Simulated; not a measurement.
# F_N (+2) in a 54-atom cell of AlN (F-43m), part 2 of 2

Wanted: the geometry of F_N at charge +2 in AlN (F-43m), and the states that it brings. We take a cell of 54 host atoms with 1 N taken out and 1 F put in.

Plane-wave PAW DFT, r2SCAN and PBEsol; relaxation and single points of a defect supercell at fixed charge in a uniform background.

So far: The structure; Geometry, r2SCAN.

### 3. Single point on the relaxed structure

Level of this step: plane-wave PAW DFT, r2SCAN; single point of a charged defect supercell on the structure relaxed with r2SCAN.

The relaxed structure is kept and the sampling changed to a 2×2×2 shifted mesh. This run also reports how far each state near the gap is spread.

The sampling is now a 2×2×2 shifted mesh.

File qp2.point/input.yaml:

```yaml
crystal:
  checkpoint: "../qp2.relax.run"
  host: checkpoint
total_charge: 2
basis:
  ecutwfc: 500
  xc_grid: 2
hamiltonian:
  xc: r2scan
kpoints:
  mp_grid: { grid: [2, 2, 2], shift: [0.5, 0.5, 0.5] }
scf:
  occupations: { method: fermi_dirac, width: 0.01 }
  max_iter: 80
output:
  forces: true
  eigenvalues: true
  charged_corrections:
    epsilon: 4.64
    static_epsilon: 8.52
    defect_position: [0.416667, 0.416667, 0.416667]
  eigenstates: { localisation: true }
  populations: true
  band_densities: [{ bands: [v1, v1] }, { bands: [c1, c1] }]
  write_density: true
  write_potential: true
  volumetric_format: npy
checkpoint:
  read: "../qp2.relax.run"
  write: "../qp2.point.run"
  compress: false
  write_wavefunctions: false
  write_every: 100000
```

Started as:

```bash
dft run input.yaml --threads 4 --pin off --max-ram 7536MiB --backend cpu --events-out ev --progress --plain --runs-dir out
```

Numbers of over 12 decimals in the logs are rounded to 6 here.

Log:

```text
[...]
crystal.checkpoint: the structure is that of <dir>, a `relax` run, at its step 6: its result, under r2scan at a charge of 2 e; 54 atoms read, 0 with a starting moment; crystal.structure_sha256 for this input is
[...]
Crystal: 54 atoms, lattice volume = 563.217 Å³
Basis set: ecut = 500 eV, 14331 PW (Γ), exchange–correlation on 144×144×144 points (8 copies of the dense FFT grid, shifted against one another)
Bands: 162, of which v1, the nominal top of the filled ones, is band 108 counted from 1 (107 counted from 0)
Symmetry: 1 space group operations
[...]
k-points: 4 of 8 (time reversal used)
[...]
SCF iter   7: F=-25508.487370 eV  HF=-25508.487370 eV  |F-HF|=1.66e-9  |Δ(HF+E_count)|=   5.69e-8  Δρ=1.30e-6  dr2=7.77e-9  dr2_τ=6.76e-10  ethr=4.63e-11  ⟨swp⟩=17.2  Hψ=4867  notcnv=0
SCF 1 converged in 7 iterations: F = -25508.487370 eV  dr2 = 7.77e-9
[...]
SCF converged after 7 iterations
Free energy (F): -25508.487370 eV
[...]
Internal energy: -25508.487370 eV  (E = F + TS)
E sigma→0 (E₀):  -25508.487370 eV
Fermi energy:    8.804001 eV
[...]
--- Forces (eV/Å), atoms counted from 1 ---
  atom   1  Al     0.03731568     0.03733510     0.03426845
  atom   2  N     -0.04307041    -0.04433267    -0.04431540
  [... 24 atoms left out ...]
  atom  27  Al     0.03790452     0.04058597     0.03868885
  atom  28  F      0.01076625    -0.00308266     0.01961912
  atom  29  Al     0.01631349     0.01783848     0.05114632
  atom  30  N     -0.04656488    -0.04455434    -0.02423584
  [... 1 atom left out ...]
  atom  32  N     -0.05624634    -0.03911181    -0.03143184
  atom  33  Al     0.00344462     0.06464089     0.00200799
  atom  34  N     -0.04206594    -0.02173945    -0.04550381
  [... 9 atoms left out ...]
  atom  44  N     -0.04075268    -0.05449120    -0.03301027
  atom  45  Al     0.05711896     0.00913192     0.01306220
  atom  46  N     -0.02334122    -0.04272257    -0.04607385
  [... 8 atoms left out ...]
  max |Σ_I F_I| component: 1.20e-1 eV/Å
--- Charged-cell corrections in eV (Makov–Payne, q = +2.000 e, ε = 4.640 of the electrons, 8.520 with the ions) ---
[...]
E_corr1          = +2.170758  (monopole, q²α_M/2εL)
  F Makov-Payne    = n/a  (the rows are of the electrons' constant alone; dft place-levels tells what screens the charge)
[...]
--- Band table (eV) ---
[...]
[... further k-points left out ...]
--- Löwdin populations: 54 sites ---
  site symbol       q [e]
     0     Al      1.8517
     1      N      6.0366
  [... 24 atoms left out ...]
    26     Al      1.7859
    27      F      7.4075
    28     Al      1.7857
    29      N      6.0455
  [... 1 atom left out ...]
    31      N      6.0454
    32     Al      1.7865
    33      N      6.0454
  [... 9 atoms left out ...]
    43      N      6.0455
    44     Al      1.7861
    45      N      6.0455
  [... 8 atoms left out ...]
  spilling = 0.008106 (of n_electrons = 216.000000)
--- Band densities, each state counted as filled ---
  window                                       electrons  max residual (eV)  cut levels
  bands: [v1, v1]                               2.000000             2.5e-9           1
  bands: [c1, c1]                               2.000000             2.1e-4           0
```

The job ended after 45 s (4 threads of Arm Neoverse V1, shared host; peak memory 2.5 GiB).

Under r2SCAN at a 2×2×2 shifted mesh the largest force component on this structure is 0.06 eV/Å.

States next to the filling edge at the first k-point, on the run's own zero (eigenstates.tsv). The participation number counts the atoms that a state is spread over, of 54; bands count from 0.

```csv
spin,band,energy (eV),occupation,participation,largest share on,share
both,102,6.361,2.00,25.9,N52,0.07
both,103,6.361,2.00,26.2,N48,0.07
both,104,6.451,2.00,27.8,N36,0.06
both,105,6.451,2.00,27.8,N48,0.06
both,106,6.700,2.00,23.8,N42,0.07
both,107,6.701,2.00,23.8,N8,0.07
both,108,11.014,0.00,19.5,F28,0.15
both,109,11.721,0.00,45.2,Al27,0.04
both,110,11.839,0.00,46.3,Al3,0.04
both,111,11.842,0.00,46.4,Al7,0.04
both,112,12.330,0.00,45.1,Al33,0.04
```

Under r2SCAN at the first k-point of a 2×2×2 shifted mesh, the highest filled state is spread over 24 of 54 atoms, and the lowest empty one, 4.31 eV above it, is spread over 20 of 54 atoms.

Valence electrons by atom (Löwdin), nearest atoms first, with the excess over far atoms of the same element, which can also hold differences between inequivalent host sites (the log counts sites from 0):

```csv
atom,distance from the centre (Å),electrons,excess
F28,0.01,7.407,-
Al45,2.11,1.786,-0.067
Al29,2.11,1.786,-0.067
Al33,2.12,1.787,-0.066
Al27,2.13,1.786,-0.067
N46,3.08,6.045,0.001
N44,3.08,6.045,0.001
N34,3.08,6.045,0.001
```

Smooth density of the highest filled band in the ac plane at fractional y = 0.417, through the centre, with atoms of N and F within 0.45 Å of it.

Ten steps, logarithmic in the rise over the least value, from '0' (0.00 × 1e-2 Å⁻³) to '9' (3.87 × 1e-2 Å⁻³), each cell a mean:
```
12355531110133310100232101
10123221110001112221001000
22000001331000024553100002
44200013454100024676310013
57520013577431014798631002
46752002478764202689864201
13675211346786411368986410
01455321122566421135776420
00133321011234320112455420
21001111000012212210122211
44210000000000013442100013
66520000000000013565310013
68741000012000013588520013
47852100013200001468631001
25875210001320001247863100
13676420000110000135764211
11344321000000000113443211
21012211110000011111121112
54200012331000012321000024
77520013554110013443000135
89852003577432002565210035
79985301478774201367641014
47998521245786410135763102
24787641112466420012554211
```
Columns run along a (9.3 Å), rows up along c (9.3 Å). Atoms in or near the plane, at fractional coordinates: N at (0.08, 0.08), N at (0.08, 0.42), N at (0.08, 0.75), N at (0.42, 0.08), F at (0.42, 0.42), N at (0.42, 0.75), N at (0.75, 0.08), N at (0.75, 0.42), N at (0.75, 0.75).

Smooth density of the lowest empty band in the ac plane at fractional y = 0.417, through the centre, with atoms of N and F within 0.45 Å of it.

Ten steps, logarithmic in the rise over the least value, from '_' (0.05 × 1e-2 Å⁻³) to '@' (9.05 × 1e-2 Å⁻³), each cell a mean:
```
--..______..::----====--::....::----::__..--======--
--..____......::--====--::......::::..____::--======
--::__....::....::--==----::..........____..::--====
==--..__::::::....--====::::....____________..::----
==++==::::::::::..--**++--....______::::..____....::
::++++==::......::==++**--..________::----..________
..==++++--........--++**==::......__..--::..____....
::--====..::--====--::====--::::::..........__..::::
--::..____--++****++==::....::----::..________..::--
--::..__::==++********==--....::----::________....::
::::..__::==++++****++++==--::..::::::____..........
..--::__::==++==--::----====--....::::......::::....
--==++--..--++==::++%%**--====--..--++====------::::
++******::--++++--**@@@@**--++++----******++==------
==++++++--::++**++--%%@@##--++**++::==++++++========
----------..==++**++--++==::++****==::----::::------
--..__..::::::==****++==--==******==::..::..__::----
::..__..::::::::==++++++++++++****==::..::::....::::
::..__..::::::::::--==============--....::::::......
....____..::::::::::::..::------::..::::::::::....__
..--::____......::==++++::__..____::++++--......____
..--==--..______..--++**==::......--++**++::________
..::----::........--****==--::::::::--==**++::......
::..........::::----==++--..::------::::--====------
```
Columns run along a (9.3 Å), rows up along c (9.3 Å). Atoms in or near the plane, at fractional coordinates: N at (0.08, 0.08), N at (0.08, 0.42), N at (0.08, 0.75), N at (0.42, 0.08), F at (0.42, 0.42), N at (0.42, 0.75), N at (0.75, 0.08), N at (0.75, 0.42), N at (0.75, 0.75).

Valence density in the ac plane at fractional y = 0.417, through the centre, with atoms of N and F within 0.45 Å of it. It is the smooth field of the valence electrons, not physical close to the nuclei.

Values in units of 1e0 e/Å³, 13 rows by 16 columns, each cell a mean:
```
0.2 0.3 0.4 0.3 0.2 0.1 0.2 0.3 0.3 0.2 0.1 0.2 0.3 0.3 0.2 0.1
0.6 0.4 0.1 0.1 0.2 0.5 0.5 0.2 0.1 0.2 0.4 0.6 0.3 0.1 0.1 0.3
1.9 2.3 0.8 0.2 0.3 1.3 2.5 1.3 0.2 0.2 0.7 2.4 1.9 0.4 0.1 0.4
1.3 3.0 2.0 0.5 0.2 0.8 2.5 2.7 0.8 0.2 0.4 1.9 3.0 1.3 0.3 0.3
0.3 0.6 0.7 0.4 0.2 0.2 0.5 0.8 0.5 0.2 0.1 0.4 0.7 0.6 0.3 0.1
0.3 0.2 0.1 0.1 0.1 0.2 0.2 0.1 0.1 0.2 0.3 0.3 0.2 0.1 0.1 0.2
1.5 1.5 0.4 0.1 0.1 1.1 2.7 0.8 0.1 0.1 0.7 1.8 1.1 0.2 0.1 0.4
1.7 3.3 1.9 0.4 0.1 1.2 8.2 5.7 0.5 0.1 0.6 2.5 3.1 1.1 0.2 0.3
0.4 1.2 1.2 0.5 0.2 0.2 1.0 1.8 0.5 0.1 0.2 0.7 1.4 0.9 0.3 0.1
0.2 0.2 0.2 0.2 0.2 0.2 0.2 0.1 0.1 0.1 0.2 0.2 0.2 0.2 0.2 0.2
1.0 0.8 0.2 0.1 0.3 0.8 1.0 0.3 0.1 0.1 0.6 1.1 0.6 0.1 0.1 0.4
2.0 3.1 1.3 0.3 0.2 1.2 3.1 2.1 0.4 0.2 0.7 2.7 2.7 0.7 0.2 0.4
0.8 2.1 1.8 0.5 0.2 0.5 1.7 2.1 0.8 0.2 0.3 1.2 2.3 1.2 0.3 0.2
```
Columns run along a (9.3 Å), rows up along c (9.3 Å). Atoms in or near the plane, at fractional coordinates: N at (0.08, 0.08), N at (0.08, 0.42), N at (0.08, 0.75), N at (0.42, 0.08), F at (0.42, 0.42), N at (0.42, 0.75), N at (0.75, 0.08), N at (0.75, 0.42), N at (0.75, 0.75).

### 4. Single point on the relaxed structure, PBEsol

PBEsol on the same structure is run to see how far the result rests on the functional, though not on the errors that semilocal functionals share. This run also reports how far each state near the gap is spread.

qp2.pbesol/input.yaml, as its differences from qp2.point/input.yaml of step 3:

```diff
@@ -5,6 +5,6 @@
 basis:
-  ecutwfc: 500
+  ecutwfc: 420
   xc_grid: 2
 hamiltonian:
-  xc: r2scan
+  xc: pbesol
 kpoints:
@@ -27,5 +27,5 @@
   volumetric_format: npy
+  elf: true
 checkpoint:
-  read: "../qp2.relax.run"
-  write: "../qp2.point.run"
+  write: "../qp2.pbesol.run"
   compress: false
```

Log:

```text
[...]
Crystal: 54 atoms, lattice volume = 563.217 Å³
Basis set: ecut = 420 eV, 10969 PW (Γ), exchange–correlation on 128×128×128 points (8 copies of the dense FFT grid, shifted against one another)
Bands: 162, of which v1, the nominal top of the filled ones, is band 108 counted from 1 (107 counted from 0)
Symmetry: 1 space group operations
[...]
k-points: 4 of 8 (time reversal used)
[...]
SCF iter   1: F=—  HF=-24897.338243 eV  |F-HF|=—  |Δ(HF+E_count)|=         —  Δρ=4.35e-3  dr2=1.24e-1  ethr=1.77e-3  ⟨swp⟩=6.2  Hψ=3025  notcnv=0  defer=94
[...]
SCF iter   8: F=-24897.305468 eV  HF=-24897.305468 eV  |F-HF|=2.75e-8  |Δ(HF+E_count)|=   2.47e-8  Δρ=2.68e-6  dr2=3.87e-8  ethr=4.63e-11  ⟨swp⟩=20.8  Hψ=5282  notcnv=0
SCF 1 converged in 8 iterations: F = -24897.305468 eV  dr2 = 3.87e-8
[...]
SCF converged after 8 iterations
Free energy (F): -24897.305468 eV
[...]
atom  46  N      0.04537855    -0.01603151    -0.01799665
  [... 8 atoms left out ...]
  max |Σ_I F_I| component: 1.89e-6 eV/Å
[...]
E_corr1          = +2.170758  (monopole, q²α_M/2εL)
[...]
--- Band table (eV) ---
[...]
[... further k-points left out ...]
--- Löwdin populations: 54 sites ---
  site symbol       q [e]
     0     Al      1.9250
     1      N      5.9663
  [... 24 atoms left out ...]
    26     Al      1.8592
    27      F      7.3659
    28     Al      1.8591
    29      N      5.9771
  [... 1 atom left out ...]
    31      N      5.9769
    32     Al      1.8598
    33      N      5.9769
  [... 9 atoms left out ...]
    43      N      5.9770
    44     Al      1.8594
    45      N      5.9770
  [... 8 atoms left out ...]
  spilling = 0.007454 (of n_electrons = 216.000000)
--- Band densities, each state counted as filled ---
  window                                       electrons  max residual (eV)  cut levels
  bands: [v1, v1]                               2.000000             2.8e-9           1
  bands: [c1, c1]                               2.000000             1.3e-4           0
[key lines of the parts left out:]
Fermi energy:    8.604128 eV
```

The job ended after 27 s (4 threads; peak memory 1.9 GiB; 1.8 min of CPU time).

Under PBEsol at a 2×2×2 shifted mesh the largest force component on this structure is 0.12 eV/Å, so it isn't at rest in these settings.

Under PBEsol at the first k-point of a 2×2×2 shifted mesh, the highest filled state is spread over 24 of 54 atoms, and the lowest empty one, 3.61 eV above it, is spread over 20 of 54 atoms.

Smooth density of the highest filled band in the ac plane at fractional y = 0.417, through the centre, with atoms of N and F within 0.45 Å of it.

Values in units of 1e-2 Å⁻³, 13 rows by 16 columns, each cell a mean:
```
0.0 0.1 0.3 0.2 0.1 0.0 0.0 0.1 0.1 0.1 0.1 0.0 0.0 0.1 0.0 0.0
0.2 0.1 0.0 0.0 0.1 0.2 0.1 0.0 0.0 0.1 0.4 0.5 0.1 0.0 0.0 0.1
0.7 0.6 0.1 0.0 0.1 0.8 1.2 0.3 0.1 0.1 0.6 2.6 1.1 0.2 0.0 0.1
0.1 0.8 0.6 0.1 0.0 0.3 0.9 1.7 0.5 0.1 0.1 1.0 3.0 1.2 0.2 0.0
0.0 0.1 0.2 0.1 0.0 0.0 0.1 0.3 0.3 0.1 0.0 0.1 0.4 0.6 0.2 0.0
0.2 0.1 0.0 0.0 0.0 0.0 0.0 0.0 0.0 0.1 0.2 0.2 0.0 0.0 0.0 0.1
1.0 0.9 0.1 0.0 0.0 0.0 0.0 0.0 0.0 0.0 0.4 1.3 0.4 0.0 0.0 0.1
0.4 1.7 0.5 0.1 0.0 0.0 0.1 0.1 0.0 0.0 0.1 0.9 1.5 0.3 0.0 0.0
0.1 0.6 0.8 0.2 0.0 0.0 0.0 0.0 0.0 0.0 0.0 0.2 0.9 0.5 0.1 0.0
0.1 0.0 0.1 0.1 0.1 0.1 0.0 0.0 0.0 0.0 0.1 0.0 0.1 0.1 0.0 0.1
1.1 0.5 0.0 0.0 0.1 0.4 0.2 0.0 0.0 0.0 0.2 0.3 0.0 0.0 0.0 0.4
2.1 3.2 0.8 0.1 0.1 0.7 1.5 0.9 0.2 0.0 0.2 0.9 0.7 0.1 0.0 0.2
0.3 1.8 2.2 0.5 0.1 0.1 0.3 1.2 0.6 0.1 0.0 0.1 0.7 0.4 0.1 0.0
```
Columns run along a (9.3 Å), rows up along c (9.3 Å). Atoms in or near the plane, at fractional coordinates: N at (0.08, 0.08), N at (0.08, 0.42), N at (0.08, 0.75), N at (0.42, 0.08), F at (0.42, 0.42), N at (0.42, 0.75), N at (0.75, 0.08), N at (0.75, 0.42), N at (0.75, 0.75).

From the caveats of place-levels on the r2SCAN run of this state at a 2×2×2 shifted mesh, each cut to its opening words:

- charge +2: it parts from the run at its places by a charge that spreads by about 2.1 Å along one vector (1.3 Å or more is wide), by its potential at epsilon 4.64, taken [...]
- charge +2: its alignment with the host at atomic sites is doubtful: the mean over the far sites moves by -0.2691 eV from their farther parts to their nearer, more than [...]

### 5. Summary of results

```json
{
 "charge": "+2",
 "total moment": "none, the run has no spin polarisation",
 "energy gained in the first finished relaxation of this state as set up": "3.86 eV, from the randomly displaced start",
 "largest displacement from the ideal sites (r2SCAN)": "0.23 Å",
 "neighbours of F28 (r2SCAN)": "Al 2.11, Al 2.11, Al 2.12, Al 2.13, N 3.08, N 3.08, N 3.08, N 3.08, N 3.08, N 3.08, N 3.08, N 3.08, N 3.08, N 3.09 Å",
 "move of F28 off its site": "0.01 Å",
 "highest filled state at the first k-point (r2SCAN, 2×2×2 shifted mesh)": "spread over 24 of 54 atoms",
 "lowest empty state at the first k-point (r2SCAN, 2×2×2 shifted mesh)": "4.31 eV above it, spread over 20 of 54 atoms",
 "highest filled state at the first k-point (PBEsol, 2×2×2 shifted mesh)": "spread over 24 of 54 atoms",
 "lowest empty state at the first k-point (PBEsol, 2×2×2 shifted mesh)": "3.61 eV above it, spread over 20 of 54 atoms"
}
```

What this shows: At charge +2 the cell relaxes by 3.86 eV from its start (a figure that depends in part on that start) in its first finished relaxation; after the last one (r2SCAN) atoms stand up to 0.23 Å from the ideal sites; at the first k-point (r2SCAN, 2×2×2 shifted mesh) the highest filled state is spread over 24 of 54 atoms and the lowest empty one lies 4.31 eV above it. place-levels (r2SCAN) holds charge +2 at 0 μB, and puts (+2/+1) at 3.21 eV above the valence top, with a gap of 3.93 eV. The energy fell by 3.865 eV from the randomly displaced start; against the sites as typed, Al27 ends farthest off, by 0.23 Å, once the mean shift is taken out. Against a neutral run at the same places, place-levels reads the difference in charge as wide (2.14 Å where it is widest against the cell, wide from 1.31 Å); the carrier so read can be that of either run. What this leaves open (r2SCAN results): r2SCAN makes the gap too small and tends to spread out bound carriers.

[Logs are printed without paths, hosts, clocks, repeated set-up lines and the standing remarks that a program may print on its own settings, such as how far it seeks lower states.]

[Hosts, paths, dates, database ids (printed as entryN), source tags and the programs' standing remarks are cut or masked in the printed files.]

[A defect's name tells the site on which it was built; relaxed atoms can leave that site.]

[For some hosts the program warned that the k-mesh of the response run may be too coarse for force constants and the static dielectric constant; such warnings are not shown here.]
